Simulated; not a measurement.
# Collinear magnetic orders of MnAs

Aim: find out whether MnAs carries moments, and which collinear order costs least.

Program: an electronic-structure code. Level of theory: PBE; plane-wave spin-polarised DFT, collinear, PAW, self-consistent single point; PAW set soft_1. Results are calculated unless marked as measured.

**What experiment says.**

“Tunable Second-Order Structural Transition in As-Deficient MnAs” (2024, arxiv:2408.07781) quotes from earlier work for MnAs, hexagonal NiAs-type (stoichiometric single crystal from earlier work, 0 K): moment (saturation moment per Mn at 0 K, earlier single crystal) 3.4 ± 0.03 μB [literature value quoted from ref. [15]; 0 K value is necessarily extrapolated].

The database entry behind the starting cell differs from later determinations by our own check (0.1 to 0.3 % short, probably kX units), so it need not match the best structure at ambient conditions.

## (1) Starting point

The structure is hexagonal, space group P6_3/mmc (No. 194). The conventional cell has a = 3.710 Å, b = 3.710 Å, c = 5.691 Å, α = 90.00°, β = 90.00°, γ = 120.00°. Nearest to Mn lie 6 As at 2.57 Å and 2 Mn at 2.85 Å. As has 6 Mn at 2.57 Å nearest. Farther neighbours are not listed.

## (2) Order 1, typed as ferro ++

The first start has every moment pointing the same way.

Contents of input.yaml:

```yaml
crystal:
  lattice:
    - [3.71, 0.0, 0.0]
    - [-1.855, 3.212954248, 0.0]
    - [0.0, 0.0, 5.691]
  atoms:
    - { symbol: Mn, position: [0.0, 0.0, 0.0], spin: 3.5 }
    - { symbol: Mn, position: [0.0, 0.0, 0.5], spin: 3.5 }
    - { symbol: As, position: [0.3333333333, 0.6666666667, 0.25] }
    - { symbol: As, position: [0.6666666667, 0.3333333333, 0.75] }
magnetization:
  spin_polarized: true
kpoints:
  mp_grid: { grid: [10, 10, 6] }
hamiltonian:
  xc: pbe
  pseudopotentials: { kind: paw, paw: { folder: soft_1 } }
scf:
  occupations: { method: fermi_dirac, width: 0.05 }
  lower_state_search: "off"
checkpoint:
  write: ground.run
  compress: false
  write_wavefunctions: false
  write_every: 100000
```

On the command line:

```sh
dft run input.yaml --threads 4 --pin off --max-ram 8192MiB --backend cpu --events-out ev --progress --plain --runs-dir out
```

Numbers of over 12 decimals in the logs are rounded to 6 here.

The log of the run:

```text
Engine: dft, x86_64-unknown-linux-gnu
Pseudopotentials: kind: paw
Pseudopotential: Mn, paw, valence charge 15, recommended cutoff 420 eV (normal), soft_1/Mn.paw
Pseudopotential: As, paw, valence charge 15, recommended cutoff 420 eV (normal), soft_1/As.paw
Functional definition: PBE
  parameter kappa = 0.804
  parameter beta = 0.066725
  exchange = pbe_x(kappa = kappa, mu = beta*pi^2/3)
  correlation = pbe_c(beta = beta)
Crystal: 4 atoms, lattice volume = 67.837 Å³
Basis set: ecut = 420 eV, 1339 PW (Γ)
Bands: 41, of which v1, the nominal top of the filled ones, is band 30 counted from 1 (29 counted from 0)
Symmetry: 24 space group operations
Space group: P63/mmc (ITA 194), of the structure as read, at distance tolerance 4.1e-5 Å
Magnetic group: BNS 194.263 (UNI 1493), of the structure as read, at distance tolerance 4.1e-5 Å
k-points: 56 of 600
Non-local potential: Mn, projectors of the file, l = 0: 3, l = 1: 2, l = 2: 3, l = 3: 1
Non-local potential: As, projectors of the file, l = 0: 2, l = 1: 2, l = 2: 3, l = 3: 1
PAW form: soft (Blöchl's): semilocal exchange-correlation on the pseudo side does not see the compensation charge
PAW one-centre angular grid: Mn, 590 points (default); XC on 64 Gauss nodes
PAW one-centre angular grid: As, 590 points (default); XC on 64 Gauss nodes
Initial density: superposition of atomic densities (chi_scale 0.1, normalization cell)
Starting moments: Σ|m| = 7 μB on 2 of 4 sites
Initial wavefunctions: pseudopotential atomic-orbital guess
Functional: x = pbe(κ = 0.804, μ = 0.219515), c = pbe(β = 0.066725)
SCF iter   1: F=—  HF=-17510.927282 eV  |F-HF|=—  |Δ(HF+E_count)|=         —  Δρ=3.37e-2 (↑2.67e-2 ↓3.37e-2)  dr2=2.35e0  dr2_m=8.66e-2  M=6.036 μB ∫|m|=6.732 μB  β_m=0.30  ethr=3.10e-3  ⟨swp⟩=5.8  Hψ=15939  notcnv=0
preconditioner: auto → Kerker (q_TF=auto, 2.673 Å⁻¹)  [metal: Δε(μ)=0.001 eV  Ē_g=8.328 eV  σ=0.050 eV  W_gap=0.01  n_scr=22 (ndim 8)  ℏωp=22.1 eV  f_vac=0.000  D(μ)=3.04/eV (n_scr^D=22)]
spin=Collinear: Kerker preconditioning applied to the charge; magnetization (m = ρ↑ − ρ↓) channel mixes plain (no charge-response kernel on spin).
SCF iter   2: F=—  HF=-17510.806759 eV  |F-HF|=—  |Δ(HF+E_count)|=   1.21e-1  Δρ=1.45e-2 (↑1.14e-2 ↓1.45e-2)  dr2=3.39e-1  dr2_m=4.19e-2  M=6.219 μB ∫|m|=6.883 μB  β_m=0.30  ethr=3.10e-3  ⟨swp⟩=2.0  Hψ=6363  notcnv=0  defer=326
Mixer restart at iter 2: flushing history
spin-set hold released at iteration 2 (the charge has settled, or the pull on large starting moments outlasts its swing): the magnetisation degrees of freedom join the quasi-Newton model from the next iteration; the mixer history was flushed
SCF iter   3: F=—  HF=-17510.814100 eV  |F-HF|=—  |Δ(HF+E_count)|=   7.34e-3  Δρ=1.14e-2 (↑8.93e-3 ↓1.14e-2)  dr2=2.44e-1  dr2_m=2.23e-2  M=6.211 μB ∫|m|=6.900 μB  β_m=0.65  ethr=5.65e-4  ⟨swp⟩=2.0  Hψ=5086  notcnv=0  defer=326
SCF iter   4: F=—  HF=-17510.817647 eV  |F-HF|=—  |Δ(HF+E_count)|=   3.55e-3  Δρ=7.80e-3 (↑6.58e-3 ↓7.80e-3)  dr2=1.20e-1  dr2_m=9.29e-4  M=6.270 μB ∫|m|=7.002 μB  β_m=0.54  ethr=4.06e-4  ⟨swp⟩=2.3  Hψ=6506  notcnv=0  defer=326
SCF iter   5: F=—  HF=-17510.804395 eV  |F-HF|=—  |Δ(HF+E_count)|=   1.33e-2  Δρ=2.40e-3 (↑1.85e-3 ↓2.40e-3)  dr2=1.25e-2  dr2_m=8.47e-4  M=6.239 μB ∫|m|=6.991 μB  β_m=0.77  ethr=2.00e-4  ⟨swp⟩=2.1  Hψ=6469  notcnv=0  defer=317
SCF iter   6: F=—  HF=-17510.804635 eV  |F-HF|=—  |Δ(HF+E_count)|=   2.40e-4  Δρ=6.43e-4 (↑6.43e-4 ↓5.44e-4)  dr2=1.16e-3  dr2_m=7.08e-6  M=6.264 μB ∫|m|=7.017 μB  β_m=0.88  ethr=2.09e-5  ⟨swp⟩=2.0  Hψ=6542  notcnv=0  defer=315
SCF iter   7: F=—  HF=-17510.804983 eV  |F-HF|=—  |Δ(HF+E_count)|=   3.49e-4  Δρ=5.28e-4 (↑5.28e-4 ↓4.77e-4)  dr2=6.82e-4  dr2_m=3.15e-6  M=6.264 μB ∫|m|=7.020 μB  β_m=0.94  ethr=1.93e-6  ⟨swp⟩=2.4  Hψ=7278  notcnv=0  defer=315
SCF iter   8: F=—  HF=-17510.804981 eV  |F-HF|=—  |Δ(HF+E_count)|=   2.58e-6  Δρ=7.62e-5 (↑6.95e-5 ↓7.62e-5)  dr2=1.28e-5  dr2_m=4.76e-7  M=6.266 μB ∫|m|=7.020 μB  β_m=0.79  ethr=1.14e-6  ⟨swp⟩=2.0  Hψ=6649  notcnv=0  defer=315
SCF iter   9: F=—  HF=-17510.804965 eV  |F-HF|=—  |Δ(HF+E_count)|=   1.56e-5  Δρ=7.24e-5 (↑7.24e-5 ↓6.37e-5)  dr2=9.61e-6  dr2_m=5.71e-8  M=6.267 μB ∫|m|=7.021 μB  β_m=0.89  ethr=2.13e-8  ⟨swp⟩=2.0  Hψ=6814  notcnv=0  defer=315
SCF iter  10: F=—  HF=-17510.804968 eV  |F-HF|=—  |Δ(HF+E_count)|=   2.90e-6  Δρ=1.76e-5 (↑1.68e-5 ↓1.76e-5)  dr2=4.46e-7  dr2_m=9.79e-8  M=6.266 μB ∫|m|=7.021 μB  β_m=0.95  ethr=1.60e-8  ⟨swp⟩=2.0  Hψ=5519  notcnv=0  defer=315
SCF iter  11: F=-17510.804968 eV  HF=-17510.804968 eV  |F-HF|=9.19e-9  |Δ(HF+E_count)|=   4.01e-7  Δρ=7.44e-6 (↑3.93e-6 ↓7.44e-6)  dr2=3.96e-8  dr2_m=1.42e-8  M=6.266 μB ∫|m|=7.020 μB  ethr=1.67e-10  ⟨swp⟩=3.0  Hψ=10215  notcnv=0
SCF 1 converged in 11 iterations: F = -17510.804968 eV  dr2 = 3.96e-8
  greatest PAW one-centre occupation: 1.000 electrons in one spin orbital (limit 2), on the Mn atom at site 1 (counted from 0), in its partial waves of l = 1
SCF converged after 11 iterations
Magnetization: 6.2658 μB (33.1329 up, 26.8671 down)
Absolute magnetization: 7.0183 μB (∫|ρ↑−ρ↓|, with the PAW one-centre terms)
Spin contamination: 0.2531 ħ² per cell (⟨S²⟩ above its minimum at these occupations)
Per-site moments (μB) at R_I (Å): [(3.147732, 1.060715), (3.147732, 1.060715), (-0.123548, 1.060715), (-0.123548, 1.060715)]
Free energy (F): -17510.804968 eV
Harris-Foulkes:  -17510.804968 eV  (|F-HF|=9.19e-9)
Internal energy: -17510.781126 eV  (E = F + TS)
E sigma→0 (E₀):  -17510.793047 eV
Entropy (-TS):   -0.023842 eV (-5.961 meV/atom)
Fermi energy:    12.897279 eV
--- Per-component energies (eV) ---
  E_band       = -938.877955
  E_kinetic    = 827.921410
  E_local      = -8108.229717  (includes V_loc(G=0)·N_el)
  E_nonlocal   = 138.960346
  E_hartree    = 3780.231867
  E_xc         = -357.464608
  E_vxc        = -424.499979  (∫ρ·V_xc dr)
  E_paw        = -6687.443752  (= ΣΔE_a)
  E_vpaw       = -933.488974  (= ΣTr[D̂ρ^β])
  E_aug_tail   = 0.000190  (compensation charges beyond the density's cutoff)
  E_ewald      = -7104.756863
  E_smearing   = -0.023842  (= −TS)
  E_closure    = -0.000000  (closes the sum)
  Σ components = -17510.804968   (vs F -17510.804968, Δ=0.00e0)
```

The job ended after 4 s (4 threads of Intel Xeon 6975P-C (Granite Rapids), shared host; peak memory 0.55 GiB; 14 s of CPU time).

The column dr2 measures how far the density is from self-consistency, as an energy; F and HF (Harris–Foulkes) agree once it is small.

Site moment by atom:

```csv
atom,site moment (μB)
Mn1,3.15
Mn2,3.15
As3,-0.12
As4,-0.12
```

The run ends ferromagnetic, with moments up to 3.15 μB.

## (3) Start 2: antiferro +−

Opposed moments come next; the k mesh has the same density, so that energies compare.

Changes to input.yaml since step 2:

```diff
@@ -7,3 +7,3 @@
     - { symbol: Mn, position: [0.0, 0.0, 0.0], spin: 3.5 }
-    - { symbol: Mn, position: [0.0, 0.0, 0.5], spin: 3.5 }
+    - { symbol: Mn, position: [0.0, 0.0, 0.5], spin: -3.5 }
     - { symbol: As, position: [0.3333333333, 0.6666666667, 0.25] }
@@ -25 +25,6 @@
   write_every: 100000
+output:
+  write_density: true
+  write_potential: true
+  elf: true
+  volumetric_format: npy
```

The log of the run:

```text
[...]
Crystal: 4 atoms, lattice volume = 67.837 Å³
Basis set: ecut = 420 eV, 1339 PW (Γ)
Bands: 41, of which v1, the nominal top of the filled ones, is band 30 counted from 1 (29 counted from 0)
Symmetry: 12 space group operations
[...]
k-points: 72 of 600
[...]
Starting moments: Σ|m| = 7 μB on 2 of 4 sites
Starting magnetic order: altermagnet, g-wave, bulk spin-momentum locking; spin-degenerate planes through Γ normal to [0 0 1], [1 -1 0], [1 2 0], [2 1 0] of the run's lattice
[...]
SCF iter   1: F=—  HF=-17510.748271 eV  |F-HF|=—  |Δ(HF+E_count)|=         —  Δρ=3.07e-2 (↑3.07e-2 ↓3.07e-2)  dr2=2.30e0  dr2_m=1.01e-1  M=0.000 μB ∫|m|=6.512 μB  β_m=0.30  ethr=3.10e-3  ⟨swp⟩=5.5  Hψ=20630  notcnv=0  defer=31
[...]
SCF iter  12: F=-17510.672549 eV  HF=-17510.672549 eV  |F-HF|=1.42e-8  |Δ(HF+E_count)|=   3.60e-7  Δρ=5.95e-6 (↑5.79e-6 ↓5.95e-6)  dr2=3.54e-8  dr2_m=1.32e-8  M=-0.000 μB ∫|m|=6.531 μB  ethr=1.67e-10  ⟨swp⟩=6.8  Hψ=19542  notcnv=0
SCF 1 converged in 12 iterations: F = -17510.672549 eV  dr2 = 3.54e-8
[...]
SCF converged after 12 iterations
Magnetization: -0.0000 μB (30.0000 up, 30.0000 down)
Absolute magnetization: 6.5347 μB (∫|ρ↑−ρ↓|, with the PAW one-centre terms)
[...]
Per-site moments (μB) at R_I (Å): [(2.983522, 1.060715), (-2.983525, 1.060715), (-7.370716328750967e-8, 1.060715), (-7.370716327005022e-8, 1.060715)]
Free energy (F): -17510.672549 eV
[...]
Internal energy: -17510.640470 eV  (E = F + TS)
E sigma→0 (E₀):  -17510.656510 eV
Entropy (-TS):   -0.032079 eV (-8.020 meV/atom)
Fermi energy:    12.724841 eV
[...]
--- Band table (eV; the first three rows and the last of 144) ---
  k-point 0 ↑: bands = [... 26 lower, 11.8832, 11.8832, 13.4149, 13.4149, 13.4420, 13.4420, 14.2808, 14.3022, ... 7 higher]
  k-point 1 ↑: bands = [... 26 lower, 11.5787, 11.5787, 13.3170, 13.3170, 13.5021, 13.8836, 13.8836, 14.2111, ... 7 higher]
  k-point 2 ↑: bands = [... 26 lower, 11.0929, 11.0929, 12.2986, 13.2544, 13.2544, 13.8642, 14.5563, 14.5563, ... 7 higher]
  k-point 71 ↓: bands = [... 26 lower, 10.7098, 10.8834, 10.9375, 12.6014, 12.7954, 13.4637, 13.9957, 14.0105, ... 7 higher]
```

Elapsed: 6.6 s, on 4 threads; peak memory 0.62 GiB.

Site moment by atom:

```csv
atom,site moment (μB)
Mn1,2.98
Mn2,-2.98
As3,0.00
As4,0.00
```

The run ends antiferromagnetic, with moments up to 2.98 μB, 33.1 meV an atom above the first run in free energy.

Spin density in the ac plane at fractional y = 0.000, with atoms of Mn within 0.2 Å of it.

Ten even steps from '0' (-5.5 e/Å³) to '9' (5.9 e/Å³), each cell a mean:
```
87554444444557
65544444444555
55444444444445
44444444444444
44444444444444
44444444444444
44444444444444
44444444444444
33444444444443
02344444444431
01344444444431
23444444444443
44444444444444
44444444444444
44444444444444
44444444444444
44444444444444
55444444444445
55544444444455
76554444444557
97554444444568
```
Columns run along a (3.7 Å), rows up along c (5.7 Å). Atoms in or near the plane, at fractional coordinates: Mn at (0.00, 0.00), Mn at (0.00, 0.50).

Valence density in the ac plane at fractional y = 0.000, with atoms of Mn within 0.2 Å of it. It is the smooth field of the valence electrons, not physical close to the nuclei.

Ten steps, logarithmic in the rise over the least value, from '0' (0 e/Å³) to '9' (27 e/Å³), each cell a mean:
```
98520000001368
76410000000246
33100000000123
10000001000001
00000011100000
00000011100000
11000000000011
43210000000123
76410000000257
98620000001368
98620000001379
87520000000357
54310000000135
21100000000011
00000011100000
00000011100000
00000011000000
22100000000012
65310000000245
87520000001368
98620000001479
```
Columns run along a (3.7 Å), rows up along c (5.7 Å). Atoms in or near the plane, at fractional coordinates: Mn at (0.00, 0.00), Mn at (0.00, 0.50).

ELF in the ac plane at fractional y = 0.000, with atoms of Mn within 0.2 Å of it. It is the smooth field of the valence electrons, not physical close to the nuclei.

Ten even steps from '_' (0.15) to '@' (0.79), each cell a mean:
```
@@##==..__..::::..____::++%%
**==::__..----==--::____--++
....__..--++++++++==::____..
______--++**********==::____
....::==**************--::..
....::==************++--....
______::==**********==..____
::..____::==++++++==::__..::
##++--____::------::__..--**
@@%%==..__........____::++%%
@@%%++..____......____::**%%
##**--____::::--::..__..==**
==--..__::====++==--..__..--
______::==********++--..____
____..==++**********++--..__
....::==**************==::..
____..--++**********++::..__
______..--++******++--______
==--..__..--======--..__::==
%%##==____..::::::..__..++##
@@%%++..____......____::**@@
```
Columns run along a (3.7 Å), rows up along c (5.7 Å). Atoms in or near the plane, at fractional coordinates: Mn at (0.00, 0.00), Mn at (0.00, 0.50).

## (4) Run 3 (antiferro q=(0,0,1/2) +−+−)

Wavevectors q are in fractions of the reciprocal vectors of the first cell as typed.

This order needs a doubled cell of 8 atoms.

input.yaml, the sections that differ from step 3:

```yaml
crystal:
  lattice:
    - [3.71, 0.0, 0.0]
    - [-1.855, 3.212954248, 0.0]
    - [0.0, 0.0, 11.382]
  atoms:
    - { symbol: Mn, position: [0.0, 0.0, 0.0], spin: 3.5 }
    - { symbol: Mn, position: [0.0, 0.0, 0.5], spin: -3.5 }
    - { symbol: Mn, position: [0.0, 0.0, 0.25], spin: 3.5 }
    - { symbol: Mn, position: [0.0, 0.0, 0.75], spin: -3.5 }
    - { symbol: As, position: [0.3333333333, 0.6666666667, 0.125] }
    - { symbol: As, position: [0.3333333333, 0.6666666667, 0.625] }
    - { symbol: As, position: [0.6666666667, 0.3333333333, 0.375] }
    - { symbol: As, position: [0.6666666667, 0.3333333333, 0.875] }
kpoints:
  mp_grid: { grid: [10, 10, 3] }
# magnetization, hamiltonian, scf, checkpoint: as in step 3
# output: removed
```

The log of the run:

```text
[...]
Crystal: 8 atoms, lattice volume = 135.674 Å³
Basis set: ecut = 420 eV, 2667 PW (Γ)
Bands: 81, of which v1, the nominal top of the filled ones, is band 60 counted from 1 (59 counted from 0)
Symmetry: 12 space group operations
[...]
k-points: 28 of 300 (time reversal used)
[...]
Starting moments: Σ|m| = 14 μB on 4 of 8 sites
[...]
Per-site moments (μB) at R_I (Å): [(3.062575, 1.060715), (-3.062575, 1.060715), (3.062575, 1.060715), (-3.062575, 1.060715), (-0.115491, 1.060715), (0.115491, 1.060715), (1.8803948032399606e-16, 1.060715), (9.071548223535331e-17, 1.060715)]
Free energy (F): -35021.560670 eV
[...]
Internal energy: -35021.519322 eV  (E = F + TS)
E sigma→0 (E₀):  -35021.539996 eV
Entropy (-TS):   -0.041349 eV (-5.169 meV/atom)
Fermi energy:    12.846358 eV
[...]
[key lines of the parts left out:]
SCF converged after 12 iterations
Magnetization: 0.0000 μB (60.0000 up, 60.0000 down)
```

Elapsed: 8.3 s, on 4 threads; peak memory 0.76 GiB; 31 s of CPU time.

Site moment by atom:

```csv
atom,site moment (μB)
Mn1,3.06
Mn2,-3.06
Mn3,3.06
Mn4,-3.06
As5,-0.12
As6,0.12
As7,0.00
As8,0.00
```

The run ends antiferromagnetic, with moments up to 3.06 μB, 6.16 meV an atom above the first run in free energy.

(Continued in part 2 of 2.)

[Logs and program files are shortened in this print: banners, set-up blocks, solver, clock and traceback lines can be left out without a mark of their own.]

[Logs are printed without paths, hosts, clocks, repeated set-up lines and the standing remarks that a program may print on its own settings, such as how far it seeks lower states.]

[Hosts, paths, dates, database ids (printed as entryN), source tags and the programs' standing remarks are cut or masked in the printed files.]

[Where a cell is said to come from a database of computed structures, the database is the Materials Project.]
